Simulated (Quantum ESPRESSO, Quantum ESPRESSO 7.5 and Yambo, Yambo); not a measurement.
## Sb (buckled honeycomb monolayer): G0W0 with and without spin-orbit coupling

Wanted: the effect of spin-orbit coupling on the quasiparticle gap of Sb (buckled honeycomb monolayer).

Method: PBE and many-body steps on it, plane waves, in Quantum ESPRESSO 7.5 and Yambo 5.3.0.

**The experiments to reproduce.**

- Gap 2.21 eV: optical gap from PL emission peak; photoluminescence, 355 nm excitation; monolayer (antimonene on antimony oxide after hydrogen reduction) (“Ultrathin high-κ antimony oxide single crystals”, 2020, pmc:7237679).

### 1. The starting structure

The cell holds 2 atoms: 2 Sb. Cell: a = 4.127 Å, b = 4.127 Å, c = 14.000 Å, α = 90.0°, β = 90.0°, γ = 120.0°. Vacuum lies along c.

The structure was relaxed with PBE. The runs that relaxed it are not among those shown. Spin-orbit coupling is left out unless a step names it.

### 2. Empty states on the mesh, 6×6×1 mesh, 135 bands

This step: Quantum ESPRESSO 7.5; DFT, PBE, plane waves, norm-conserving pseudopotentials.

The sums over transitions need many empty states on a uniform mesh; this step solves for them.

File pw.in:

```
&control
  calculation = 'nscf'
  prefix = 'x'
  outdir = 'o'
  pseudo_dir = 'pseudo'
/
&system
  ibrav = 0
  nat = 2
  ntyp = 1
  ecutwfc = 88.0
  nbnd = 135
  force_symmorphic = .true.
/
&electrons
  conv_thr = 1e-9
  electron_maxstep = 80
  diago_full_acc = .true.
  diago_thr_init = 5e-6
/
ATOMIC_SPECIES
  Sb 121.76 Sb.upf
CELL_PARAMETERS angstrom
  4.1272254436 0.0000000001 0.0000000000
  -2.0636127219 3.5742820813 0.0000000000
  0.0000000000 0.0000000000 14.0000000000
ATOMIC_POSITIONS crystal
  Sb 0.3333333333 0.6666666667 0.4415848827
  Sb 0.6666666667 0.3333333333 0.5584151173
K_POINTS automatic
  6 6 1 0 0 0
```

The run is started by

```
$ OMP_NUM_THREADS=1 mpirun -n 4 pw.x -nk 4 -in pw.in > pw.out
```

Output:

```text
Program PWSCF v.7.5 starts

     This program is part of the open-source Quantum ESPRESSO suite
     for quantum simulation of materials; please cite
         "P. Giannozzi et al., J. Phys.:Condens. Matter 21 395502 (2009);
         "P. Giannozzi et al., J. Phys.:Condens. Matter 29 465901 (2017);
         "P. Giannozzi et al., J. Chem. Phys. 152 154105 (2020);
     in publications or presentations arising from this work. More details at

     Atomic positions and unit cell read from directory:
     o/x.save/

     Message from routine setup:
[...]
22.7203  23.9099  24.0660  24.0912  24.2881  24.3844  24.5677  24.9474
     [... 5 further rows ...]
    35.5570  35.8408  36.0933  36.4149  36.7332  37.0194  37.0345  37.0985
    37.1889  37.3145  37.4037  37.5911  37.6922  37.7221  38.2914

          k = 0.0000-0.5774 0.0000 ( 19432 PWs)   bands (ev):

     [... further k-points ...]

     highest occupied, lowest unoccupied level (ev):    -0.0917    1.2219

     XML data file, pseudopotentials, collected wavefunctions

=------------------------------------------------------------------------------=
   JOB DONE.
=------------------------------------------------------------------------------=
```

Elapsed: 51 s, on 4 MPI ranks of Arm Neoverse V1, shared host; peak memory 1.2 GiB; 3.4 min of CPU time.

Numbers from this step:

- gap: 1.314 eV
- k of the valence top: 0, 0, 0
- k of the conduction bottom: 0, 0.3333, 0
- least direct gap: 1.578 eV
- k points computed: 7
- lowest point of the top converged band, above the valence top: 37.77 eV

On this mesh the gap is 1.314 eV.

The density comes from a self-consistent run that is not shown.

### 3. Conversion and set-up

This step: Yambo 5.3.0; conversion and set-up on PBE, plane waves, norm-conserving pseudopotentials.

The states are converted to the many-body program's format and the q mesh is built.

The run is started by

```
$ (cd o/x.save; p2y > p2y.log; mv SAVE ../..); yambo > setup.log
```

Output:

```text
 Yambo, version 5.3.0

 [02] CORE Variables Setup
 =========================

  [02.01] Unit cells
  ==================

  Cell kind             :  HCP
  Atoms in the cell     :  Sb
  number of Sb atoms    :  2

  List of atomic masses
  Mass of Sb    :  121.7600

  List of atomic coordinates    : [cc]
  Sb1       : -0.51595E-09   4.5029       11.683      order 1
  Sb2       :   3.89966   2.25147  14.77352  order 2

  Alat factors          :   7.79933   6.75441  26.45617 [a.u.]
  Direct lattice volume :   1393.71    [a.u.]
  Direct lattice vectors:  A[ 1 ]  A[ 2 ]  A[ 3 ]
[...]
BZ  Q-points                                      :   36

 K/Q-points units:
 rlu = crystal or reduced units; cc = cartesian coordinates; iku = interal k-units

 Q [1]          [rlu]:  0.000000  0.000000  0.000000
 Q [2]          [rlu]: -0.42332E-17  0.16667       0.0000
 Q [3]          [rlu]: -0.84664E-17  0.33333       0.0000
 Q [4]          [rlu]:  0.12700E-16 -0.50000       0.0000
 Q [5]          [rlu]:  0.166667  0.166667  0.000000
 Q [6]          [rlu]:  0.166667  0.333333  0.000000
 Q [7]          [rlu]:  0.333333  0.333333  0.000000

  [03.01] X indexes
  =================

   [03.01.01] Sigma indexes
   ========================

 [06] Game Over & Game summary
```

### 4. Scalar-relativistic

G0W0 replaces the xc potential by the self-energy, built once from these orbitals. Only a window of levels is corrected, while the sums run over the empty bands that the input names.

This step: G0W0 on PBE, plane waves, norm-conserving pseudopotentials.

File gw1.in:

```
HF_and_locXC
gw0
dyson
ppa
em1d
rim_cut
rim_w
RandQpts= 3000000
RandGvec= 100 RL
CUTGeo= "slab z"
RandGvecW= 9 RL
EXXRLvcs= 88 Ry
VXCRLvcs= 352 Ry
Chimod= "HARTREE"
% BndsRnXp
 1 | 135 |
%
NGsBlkXp= 8 Ry
% LongDrXp
 1 | 1 | 0 |
%
% GbndRnge
 1 | 135 |
%
DysSolver= "n"
ExtendOut
PPAPntXp= 27.21138 eV
% QPkrange
 1 | 1 | 22 | 25 |
 3 | 3 | 22 | 25 |
%
```

The run is started by

```
$ OMP_NUM_THREADS=1 mpirun -n 4 yambo -F gw1.in -J gw1 -C gw1 > gw1.log
```

Output:

```text
 Yambo, version 5.3.0

 [02] CORE Variables Setup
 =========================

  [... cell, symmetries and grids as in the set-up ...]

  [02.05] Energies & Occupations
  ==============================

  [X] === General ===
  [X] Electronic Temperature                        :  0.000000  0.000000 [eV K]
  [X] Bosonic    Temperature                        :  0.000000  0.000000 [eV K]
  [X] Finite Temperature mode                       : no
  [X] El. density                                   :  0.22273E+24 [cm-3]
  [X] Fermi Level                                   : -0.091652 [eV]

  [X] === Gaps and Widths ===
  [X] Conduction Band Min                           :  1.313505 [eV]
  [X] Valence Band Max                              :  0.000000 [eV]
  [X] Filled Bands                                  :  23
  [X] Empty Bands                                   :   24  135
  [X] Direct Gap                                    :  1.577658 [eV]
  [X] Direct Gap localized at k                     :  1
  [X] Indirect Gap                                  :  1.313505 [eV]
  [X] Indirect Gap between kpts                     :  1  3
  [X] Last valence band width                       :  1.770319 [eV]
  [X] 1st conduction band width                     :  0.892837 [eV]

 [03] Transferred momenta grid and indexing
 ==========================================

 IBZ Q-points                                      :   7
 BZ  Q-points                                      :   36

 K/Q-points units:
 rlu = crystal or reduced units; cc = cartesian coordinates; iku = interal k-units

 Q [1]          [rlu]:  0.000000  0.000000  0.000000
 Q [2]          [rlu]: -0.42332E-17  0.16667       0.0000
 Q [3]          [rlu]: -0.84664E-17  0.33333       0.0000
 Q [4]          [rlu]:  0.12700E-16 -0.50000       0.0000
 Q [5]          [rlu]:  0.166667  0.166667  0.000000
 Q [6]          [rlu]:  0.166667  0.333333  0.000000
 Q [7]          [rlu]:  0.333333  0.333333  0.000000

 [04] Coloumb potential Random Integration (RIM)
 ===============================================

 Performing RIM of v_slab

  [04.01] RIM initialization
  ==========================

  * Diagonal components only detected *

  8 x (sBL volume)        :  0.039551 [a.u.]
  sBZ random points       :  3000000
  Points outside the sBZ  :  24000829
  RL volume               :  0.177979 [a.u.]
  Integrated volume       :  0.177973 [a.u.]

  [04.02] RIM integrals
  =====================

  Gamma point sphere radius             :  0.036404 [a.u.]
  Points outside the sphere             :  2398884
  [Int_sBZ(q=0) 1/q^2]*(Vol_sBZ)^(-1/3) =:  7.385819
                                 should be <:  7.795600

  Summary of Coulomb integrals for non-metallic bands |Q|[au] RIM/Bare

  Q [1] 0.100000E-4 0.947434 * Q [2] 0.155039 0.953725
  Q [5] 0.268535 1.010255 * Q [3] 0.310078 1.014225
  Q [6] 0.410195 1.014662 * Q [4] 0.465117 1.013136
  Q [7] 0.537071 1.010659
  Non-periodic chartesian directions : none
  Optical renormalization            :  26.45617 [au]
  Polarizability dimension           : length

 [05] Coloumb potential CutOffslab
 =================================

 Cut directionsZ
 Slab Cutoff:Z
 Symmetry test passed : yes

 [06] Dipoles
 ============

  [06.01] Setup: observables and procedures
  =========================================

 [07] Dynamic Dielectric Matrix (PPA)
 ====================================

 [WR./gw1//ndb.pp]---------------------------------------------------------------
  Brillouin Zone Q/K grids (IBZ/BZ)                :    7   36    7   36
  RL vectors                                       :  22895 [WF]
  Coulomb cutoff potential                         : slab z
  Electronic Temperature                           :  0.000000 [K]
  Bosonic    Temperature                           :  0.000000 [K]
  PPA    diel. fun.  energies                      : Perdew, Burke & Ernzerhof(X)+Perdew, Burke & Ernzerhof(C)
  wavefunctions                                    : Perdew, Burke & Ernzerhof(X)+Perdew, Burke & Ernzerhof(C)
[...]
Field direction                                  :  0.707107E-5  0.707107E-5   0.00000
  BZ energy Double Grid                            : no
  BZ energy DbGd points                            : 0
  BZ Q point size factor                           : -1.000000
  X Optical Averaged directions                    : none

 [08] Local Exchange-Correlation + Non-Local Fock
 ================================================

 [VXC] Plane waves :  155503
 [EXS] Plane waves :  19465

 QP @ state[ 1 ] K range:  1  1
 QP @ state[ 1 ] b range:  22  25
 QP @ state[ 2 ] K range:  3  3
 QP @ state[ 2 ] b range:  22  25

 [xc] Functional : Perdew, Burke & Ernzerhof(X)+Perdew, Burke & Ernzerhof(C)
 [xc] LIBXC used to calculate xc functional
  PP Number of Atomic Species                      :  1
  NLCC RL compoments                               :  155503
  PP Number of Atomic Species                      :  1
  NLCC RL compoments                               :  155503

 [xc] E_xc :  -38.17778 [Ha]
      E_xc :  -76.35556 [Ry]

  Local XC kind (lXC) : Perdew, Burke & Ernzerhof(X)+Perdew, Burke & Ernzerhof(C)
  Non-Local XC kind (nlXC) : Hartree-Fock

  Corrections @ K [1] :  [eV]
 <22|nlXC|22> = -13.64657 -0.46073E-17 <22|lXC|22> = -12.65901  0.47204E-16
 <23|nlXC|23> = -13.64660  0.47141E-17 <23|lXC|23> = -12.65900  0.24585E-30
 <24|nlXC|24> = -7.883616 -0.20296E-17 <24|lXC|24> = -11.39976 -0.18882E-15
 <25|nlXC|25> = -8.017831 -0.33961E-17 <25|lXC|25> = -11.90640  0.14161E-15

  Corrections @ K [3] :  [eV]
 <22|nlXC|22> = -13.63641  0.68931E-17 <22|lXC|22> = -12.00915  0.28323E-15
 <23|nlXC|23> = -12.91723  0.68093E-17 <23|lXC|23> = -11.31001  0.23602E-16
 <24|nlXC|24> = -6.822182 -0.28598E-18 <24|lXC|24> = -9.888887 -0.59005E-17
 <25|nlXC|25> = -6.050016  0.90924E-19 <25|lXC|25> = -9.865952  0.94408E-16

 [09] Dyson equation: Newton solver
 ==================================

  [09.01] RIM-W interpolation
  ===========================

  [WARNING] RIM-W works only for 2D semiconductors with slab cutoff
  Found compatible q grid: 2D
  q_min[ 1 ]:  0.16667      0.25476E-11   0.0000     [rlu]
   0.166667  0.083333  0.000000 [iku]
  q_min[ 2 ]:  0.42332E-17  0.16667       0.0000     [rlu]
  -0.46629E-11  0.16667       0.0000     [iku]
  G-vectors :  13
  G-vectors loaded:  139
  Number of interpolated frequencies:  2

  Evaluating coefficients q = 0
  Evaluating coefficients q = 0

  [09.02] RIM-W integrals
  =======================

  8 x (sBL volume)        :  0.039551 [a.u.]
  sBZ random points       :  3000000
  Points outside the sBZ  :  24000829
  RL volume               :  0.177979 [a.u.]
  Integrated volume       :  0.177973 [a.u.]

  [09.03] RIM integrals
  =====================

  Comparison between head Wc = W - v averages: < Wc > [au] RIM-W/RIM

   < -Wc [Q = 1] > 0.345925E-1 0.529533E-4 * < -Wc [Q = 2] > 0.005609 0.005458
   < -Wc [Q = 3] > 0.001111 0.001090 * < -Wc [Q = 4] > 0.380757E-3 0.376596E-3
   < -Wc [Q = 5] > 0.001608 0.001577 * < -Wc [Q = 6] > 0.543794E-3 0.538589E-3
   < -Wc [Q = 7] > 0.256623E-3 0.255010E-3

  Comparison between head Wc = W - v averages: < Wc > [au] RIM-W/RIM

   < -Wc [G = 1,G`=0] > 0.345925E-1 0.529533E-4 * < -Wc [G = 2,G`=0] >-0.001568 0.000000
   < -Wc [G = 3,G`=0] >-0.001568 0.000000 * < -Wc [G = 4,G`=0] > 0.194125E-4  0.00000
   < -Wc [G = 5,G`=0] > 0.193983E-4  0.00000 * < -Wc [G = 6,G`=0] > 0.694838E-4  0.00000
   < -Wc [G = 7,G`=0] > 0.695007E-4  0.00000 * < -Wc [G = 8,G`=0] >-0.464593E-5  0.00000
   < -Wc [G = 9,G`=0] >-0.511468E-5  0.00000 * < -Wc [G = 10,G`=0] >-0.463226E-5  0.00000
   < -Wc [G = 11,G`=0] >-0.482371E-5  0.00000 * < -Wc [G = 12,G`=0] >-0.508052E-5  0.00000
   < -Wc [G = 13,G`=0] >-0.480111E-5  0.00000

 [10] G0W0 (W PPA)
 =================

 [  GW  ] Bands range     :    1  135
 [GW/PPA] G damping       :  0.100000 [eV]

 QP @ state[ 1 ] K range:  1  1
 QP @ state[ 1 ] b range:  22  25
 QP @ state[ 2 ] K range:  3  3
 QP @ state[ 2 ] b range:  22  25

  Sc/G bands                                       :    1  135
  Sc/G damping                                     :  0.100000 ev
  Sc bands terminator                              : no
  Sx RL components                                 :  19465

  QP @ state[ 1 ] K range                          :  1  1
  QP @ state[ 1 ] b range                          :  22  25
  QP @ state[ 2 ] K range                          :  3  3
  QP @ state[ 2 ] b range                          :  22  25
  GF energies kind                                 : Perdew, Burke & Ernzerhof(X)+Perdew, Burke & Ernzerhof(C)
  GF WF`s kind                                     : Perdew, Burke & Ernzerhof(X)+Perdew, Burke & Ernzerhof(C)
  Xs energies kind                                 : Perdew, Burke & Ernzerhof(X)+Perdew, Burke & Ernzerhof(C)
  Xs WF`s kind                                     : Perdew, Burke & Ernzerhof(X)+Perdew, Burke & Ernzerhof(C)

 [14] Game Over & Game summary
```

Hardware: 4 MPI ranks.

This step gave:

- G0W0 gap on the points computed: 2.114 eV
- starting gap on the mesh: 1.314 eV
- k of the valence top: 0, 0, 0
- k of the conduction bottom: 0, 0.3333, 0
- least direct G0W0 gap on the computed points: 2.615 eV
- Z at the valence top: 0.7337
- Z at the conduction bottom: 0.7388

The gap on the mesh goes from 1.31 eV to 2.11 eV, a correction of +0.80 eV.

### 5. Empty states on the mesh, 6×6×1 mesh, 270 bands

This step: Quantum ESPRESSO 7.5; DFT, PBE with spin-orbit coupling, plane waves, norm-conserving pseudopotentials.

pw.in, as its differences from that of step 2:

```diff
@@ -11,4 +11,6 @@
   ecutwfc = 88.0
-  nbnd = 135
+  nbnd = 270
   force_symmorphic = .true.
+  noncolin = .true.
+  lspinorb = .true.
 /
```

The run is started by

```
$ OMP_NUM_THREADS=1 mpirun -n 4 pw.x -nk 4 -in pw.in > pw.out
```

Output:

```text
[banner, memory and clock lines left out]
Program PWSCF v.7.5 starts

     Atomic positions and unit cell read from directory:
     o/x.save/

     Message from routine setup:
     using ibrav=0 with symmetry is DISCOURAGED, use correct ibrav instead

     G-vector sticks info

     bravais-lattice index     =            0
     lattice parameter (alat)  =       7.7993  a.u.
     unit-cell volume          =    1393.7076 (a.u.)^3
     number of atoms/cell      =            2
     number of atomic types    =            1
     number of electrons       =        46.00
[...]
38.8877  38.8877  39.1667  39.1667  39.5224  39.5224

          k =-0.0000 0.3849 0.0000 ( 19432 PWs)   bands (ev):

  -143.6640-143.6640-143.6635-143.6635-102.6169-102.6169-102.6153-102.6153
[...]
10.6364  10.6364  10.6878  10.6878  12.2043  12.2043  12.5854  12.5854
     [... 22 further rows ...]
    37.1911  37.1911  37.3237  37.3237  37.4044  37.4044  37.5954  37.5954
    37.6936  37.6936  37.7288  37.7288  38.2934  38.2934

          k = 0.0000-0.5774 0.0000 ( 19432 PWs)   bands (ev):

     [... further k-points ...]

     highest occupied, lowest unoccupied level (ev):     0.1801    1.2211

     XML data file, pseudopotentials, collected wavefunctions
```

The job ended after 5.4 min (4 MPI ranks; peak memory 3.8 GiB; 22 min of CPU time).

Numbers from this step:

```yaml
gap: 1.041 eV
k_of_the_valence_top: 0, 0, 0
k_of_the_conduction_bottom: 0, 0.3333, 0
least_direct_gap: 1.249 eV
k_points_computed: 7
lowest_point_of_the_top_converged_band_above_the_valence_top: 37.50 eV
```

On this mesh the gap is 1.041 eV.

The density comes from a self-consistent run that is not shown, made with spin-orbit coupling and fully relativistic files.

(Continued in part 2 of 2.)

[Paths, hosts, dates, memory and timing lines, banners, echoed tables and standing remarks are left out of the program output.]

[Logs are printed without paths, hosts, clocks, repeated set-up lines and the standing remarks that a program may print on its own settings, such as how far it seeks lower states.]

[Runs of the session that timed out or met a known fault of the program may be left out.]

[Hosts, paths, dates, database ids (printed as entryN), source tags and the programs' standing remarks are cut or masked in the printed files.]
